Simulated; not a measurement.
# Angle-resolved view of monolayer ZrS3, part 3 of 3

Aim: the bands that angle-resolved photoemission would see on monolayer ZrS3, and the vacuum level.

DFT, PBEsol, plane-wave PAW, default files, scalar-relativistic.

So far, gap on the k-mesh (eV): step 2 (relaxation) 0.918.

## 3. Bands by layer (continued)

Maxima picked by a test of local sharpness, so broad peaks and shoulders can be missing; peaks within 0.45 eV of a curve's cut are left out. Valence peaks, by row:

```
photon energy (eV)  binding energy (eV)  height (% of the maximum within 13 eV)  main shell  its share (%)
               100                26.54                                   12.96       Zr 4p           89.1
               100                14.59                                   28.58        S 3s          85.59
               100                10.59                                   34.69        S 3s          88.46
               100                3.943                                   88.01        S 3p          92.28
               100               0.9429                                     100        S 3p          96.51
               900                26.54                                   210.1       Zr 4p          99.19
               900                14.59                                   54.36        S 3s          86.64
               900                11.59                                      68        S 3s           88.3
               900                10.69                                   67.88        S 3s          88.61
               900                3.893                                   88.75        S 3p          61.71
               900               0.9429                                     100        S 3p          65.72
              1487                26.54                                     347       Zr 4p          99.38
              1487                14.64                                   80.01        S 3s          88.67
              1487                11.59                                     100        S 3s          90.85
              1487                10.69                                   99.16        S 3s          91.48
              1487                3.893                                   91.52        S 3p          55.23
              1487               0.9429                                   97.99        S 3p          61.92
              8048                26.54                                   298.8       Zr 4p          99.43
              8048                14.64                                   80.98        S 3s          91.29
              8048                11.64                                     100        S 3s          95.05
              8048                10.69                                   97.83        S 3s          96.76
              8048                3.843                                   32.77        S 3s          51.66
              8048               0.9429                                   22.32        S 3p          45.28
```

From the valence-band maximum. Table of planar mean, electrostatic potential by z:

z (Å), planar mean, electrostatic potential (eV) and a bar from the least value:
```
      0.0       5.87 ##############################
      0.5       5.87 ##############################
      1.0       5.87 ##############################
      1.5       5.87 ##############################
      2.0       5.87 ##############################
      2.5       5.87 ##############################
      3.0       5.87 ##############################
      3.5       5.87 ##############################
      4.0       5.87 ##############################
      4.5       5.86 ##############################
      5.0       5.85 ##############################
      5.5       5.79 ##############################
      6.0       5.49 #############################
      6.5       3.95 ##########################
      7.0      -2.72 ############
      7.5      -7.35 ##
      8.0      -5.85 #####
      8.5      -3.53 ##########
      9.0      -7.28 ##
      9.5      -8.03 #
     10.0      -4.85 #######
     10.5      -4.81 #######
     11.0      -5.29 ######
     11.5      -8.28 
     12.0      -6.72 ###
     12.5      -3.08 ###########
     13.0      -6.54 ####
     13.5      -7.10 ###
     14.0      -1.19 ###############
     14.5       4.43 ###########################
     15.0       5.59 #############################
     15.5       5.81 ##############################
     16.0       5.86 ##############################
     16.5       5.86 ##############################
     17.0       5.87 ##############################
     17.5       5.87 ##############################
     18.0       5.87 ##############################
     18.5       5.87 ##############################
     19.0       5.87 ##############################
     19.5       5.87 ##############################
     20.0       5.87 ##############################
     20.5       5.87 ##############################
```

The intensity has structure finer than the step of the table below, so its rows give means over 1 eV, whole bins alone (the curve runs from -28.6 to 1.38 eV). Peaks (eV: height): S K-beta -3.8: 91.0, -1.0: 99.9; S K-beta, E along x -3.9: 78.3; S K-beta, E along y -3.7: 102, -1.6: 116; S K-beta, E along z -3.1: 99.3, -0.9: 150; S L2,3 -14.6: 79.3, -11.6: 100.0, -3.7: 18.2.

Shapes are the site's partial DOS without matrix elements, which overweights lines from ligand s bands. The intensity by emission energy less the core level's binding energy, zero at the valence-band maximum; means over each step; values in % of the unpolarised maximum:

```
emission energy less the core level's binding energy (eV)  S K-beta  S K-beta, E along x  S K-beta, E along y  S K-beta, E along z  S L2,3  Zr L-beta2
                                                      -28     0.609                0.571                0.641                0.614   0.805       0.600
                                                      -27      1.01                0.932                 1.08                 1.01    1.35       0.717
                                                      -26     0.983                0.942                 1.06                0.947    1.32       0.766
                                                      -25     0.614                0.623                0.643                0.577   0.932       0.764
                                                      -24     0.417                0.456                0.414                0.381   0.841       0.793
                                                      -23     0.346                0.409                0.324                0.305   0.908       0.867
                                                      -22     0.331                0.422                0.293                0.280    1.07       0.984
                                                      -21     0.347                0.474                0.288                0.279    1.34        1.15
                                                      -20     0.388                0.571                0.300                0.292    1.77        1.39
                                                      -19     0.460                0.738                0.325                0.318    2.49        1.73
                                                      -18     0.589                 1.05                0.363                0.357    3.86        2.29
                                                      -17     0.852                 1.72                0.418                0.414    7.04        3.28
                                                      -16      1.56                 3.68                0.508                0.510    18.0        5.25
                                                      -15      3.31                 8.58                0.664                0.677    60.3        8.43
                                                      -14      3.15                 7.86                0.787                0.797    51.3        10.2
                                                      -13      2.22                 4.59                 1.01                 1.05    39.1        12.4
                                                      -12      2.79                 5.48                 1.45                 1.43    85.1        18.1
                                                      -11      4.13                 9.08                 1.61                 1.70    95.7        20.2
                                                      -10      4.02                 8.35                 1.82                 1.90    74.9        16.5
                                                       -9      3.12                 4.79                 2.31                 2.25    19.6        11.9
                                                       -8      3.94                 5.09                 3.46                 3.28    7.23        11.2
                                                       -7      7.34                 9.87                 6.27                 5.88    4.39        15.2
                                                       -6      21.8                 33.3                 16.7                 15.3    5.96        27.6
                                                       -5      54.3                 63.9                 53.6                 45.2    12.1        54.1
                                                       -4      85.9                 75.2                 94.2                 88.3    16.4        86.5
                                                       -3      81.1                 61.0                 86.1                 96.1    10.9        97.1
                                                       -2      81.9                 54.5                  104                 87.2    4.84        97.8
                                                       -1      93.2                 42.0                  105                  133    4.90        94.0
                                                        0      36.4                 14.6                 47.2                 47.4    1.44        52.7
```

Window up to 3.3 eV. Shell moments, by row:

```
element  shell  occupied states an atom  centre of occupied part (eV)  rms width of occupied part (eV)  centre up to the window's top (eV)  rms width up to the window's top (eV)
      S     3s                     1.75                        -11.55                            3.252                              -11.12                                  4.025
      S     3p                    4.363                        -3.312                            3.207                              -2.797                                  3.462
     Zr     5s                   0.5416                        -9.144                            5.255                              -8.303                                  5.901
     Zr     4p                    5.844                        -26.53                           0.1469                              -26.53                                 0.1469
     Zr    5p*                   0.3595                         -4.74                            4.209                              -1.669                                   4.85
     Zr     4d                    2.901                        -3.998                            3.746                              -1.142                                   4.34
```

The spectra weight each projected shell by its atomic cross section (Dirac–Hartree–Slater) and angular factor, for linear light with the analyser at 30° from the polarisation. Broadening, on top of any smearing of the DOS itself: a Gaussian of 0.35 eV and a Lorentzian of 0.1 eV plus 0.08 times the binding energy (full widths), Fermi edge at 20 K. Each atom is damped by exp[−depth/(λ cos θ)], θ = 0° from the normal, λ from the universal curve. Curves are cut 10 eV under the photon energy, above any shell that the free atom's threshold puts out of reach, or at the lower edge of the window: 28.6 eV at 100 eV, 28.6 eV at 900 eV, 28.6 eV at 1486.7 eV and 28.6 eV at 8047.8 eV. A star in tables and legends marks shells that hold the states left over by the projection (0.8 % of the filled ones), a stand-in for orbitals that the files don't project on. Dipole terms alone, which is rough above 3 keV; no background, satellites or final-state effects.

How the area divides among the shells (%):

```
shell  100 eV  900 eV  1486.7 eV  8047.8 eV
 S 3s    27.7    24.0       25.5       33.9
 S 3p    64.9    19.3       12.5        2.7
Zr 5s     0.4     0.5        0.6        1.8
Zr 4p     6.0    47.3       54.9       60.3
Zr 4d     1.0     8.8        6.3        1.2
```

Cross sections used, in Mb an electron:

```
shell  100 eV  900 eV  1486.7 eV  8047.8 eV
 S 3s    0.12  0.0028     9.8e-4     1.5e-5
 S 3p    0.13  0.0011     2.5e-4     8.4e-7
Zr 5s   0.016  5.4e-4     2.2e-4     7.7e-6
Zr 4p   0.067  0.0062     0.0024     3.5e-5
Zr 4d   0.029  0.0023     5.6e-4     1.5e-6
```

Regions along c: top from 11.9 to 17.4 Å, middle from 9.0 to 11.9 Å. The top region's edge passes close to a layer, so the weights are only a guide.

States with weight above 0.08 nearest the zero at X of the zone, within the window kept, -6.0 to 3.6 eV (levels that the program groups as degenerate share a row):

```
E (eV)  weight, total  weight, top  weight, middle
 -1.74           1.00         0.23            0.54
 -1.73           1.00         0.23            0.54
 -0.78           1.00         0.37            0.25
 -0.78           1.00         0.37            0.25
 -0.25           1.00         0.34            0.32
 -0.25           1.00         0.34            0.32
  1.25           1.00         0.40            0.20
  1.26           1.00         0.40            0.20
  1.55           1.00         0.29            0.41
  1.55           1.00         0.29            0.41
```

States with weight above 0.08 nearest the zero at Γ of the zone, within the window kept, -6.0 to 3.6 eV (levels that the program groups as degenerate share a row):

```
E (eV)  weight, total  weight, top  weight, middle
 -2.02           1.00         0.13            0.74
 -1.27           1.00         0.23            0.55
 -0.64           1.00         0.36            0.28
 -0.52           1.00         0.40            0.19
 -0.44           1.00         0.46            0.08
 -0.38           1.00         0.43            0.14
 -0.17           1.00         0.14            0.71
 -0.09           1.00         0.09            0.83
  0.90           1.00         0.25            0.49
  1.49           1.00         0.26            0.47
```

States with weight above 0.08 nearest the zero at Y of the zone, within the window kept, -6.0 to 3.6 eV (levels that the program groups as degenerate share a row):

```
E (eV)  weight, total  weight, top  weight, middle
 -5.49           2.00         0.90            0.20
 -4.93           2.00         0.91            0.19
 -4.02           2.00         0.51            0.97
 -3.12           2.00         0.61            0.77
 -3.05           2.00         0.20            1.59
 -1.90           2.00         0.88            0.24
 -1.70           2.00         0.23            1.54
 -0.88           2.00         0.71            0.58
  3.30           2.00         0.54            0.91
```

States with weight above 0.08 nearest the zero at S of the zone, within the window kept, -6.0 to 3.6 eV (levels that the program groups as degenerate share a row):

```
E (eV)  weight, total  weight, top  weight, middle
 -5.19           2.00         0.47            1.06
 -3.93           2.00         0.64            0.71
 -3.46           2.00         0.64            0.71
 -3.19           2.00         0.92            0.15
 -2.79           2.00         0.98            0.04
 -2.11           2.00         0.25            1.50
 -1.66           2.00         0.47            1.06
 -1.11           2.00         0.66            0.67
  1.51           2.00         0.93            0.13
  3.23           2.00         0.47            1.06
```

The largest force component on a free atom is 0.082 eV/Å. The relaxation held a dispersion term that this run leaves out, so the two needn't agree; the term doesn't enter the levels.

## 4. Results

| Item | Value |
| --- | --- |
| ionisation potential | 5.87 eV |
| electron affinity (Kohn–Sham) | 4.97 eV |

In words: The valence top of monolayer ZrS3 lies 5.87 eV below the vacuum and the lowest empty level 4.97 eV. The gap on the path is indirect, from a point between X and Γ to Γ. At 1486.7 eV the valence spectrum has its highest listed peaks within 13 eV at 0.9 eV (S 3p), 3.9 eV (S 3p), 10.7 eV (S 3s) and 11.6 eV (S 3s), and the deeper Zr 4p line at 26.5 eV is higher still (without the spin–orbit splitting that a measurement shows). The shell named is the one with most of the intensity, cross sections included, not always the one with most states there. In the main run, from 1486.7 eV towards hard X-rays the S 3s share grows by 8 points, as its cross section falls more slowly with photon energy than those of the shells it gains on. The structure comes from a computed Materials Project entry, not from a measurement. The affinity uses the Kohn–Sham gap, which is too small, so the true affinity is lower and the true ionisation potential usually higher.

What the underlying runs cost (ZrS3, 8 atoms, cutoff 420 eV), all on 2 threads of Arm Neoverse V1, shared host:

| run | level | k-mesh | wall time |
| --- | --- | --- | --- |
| cell relaxation | PBEsol+D3(BJ) | 4×6×1 | 43 s |
| SCF, states at listed k-points, fields at the nuclei and DOS | PBEsol | 6×8×1 | 31 s |

[Logs are printed without paths, hosts, clocks, repeated set-up lines and the standing remarks that a program may print on its own settings, such as how far it seeks lower states.]

[Hosts, paths, dates, database ids (printed as entryN), source tags and the programs' standing remarks are cut or masked in the printed files.]

[Maps of the electrostatic potential energy from the program leave out the sawtooth potential of an applied field or a dipole correction, so their vacuum need not be flat; work functions include it.]
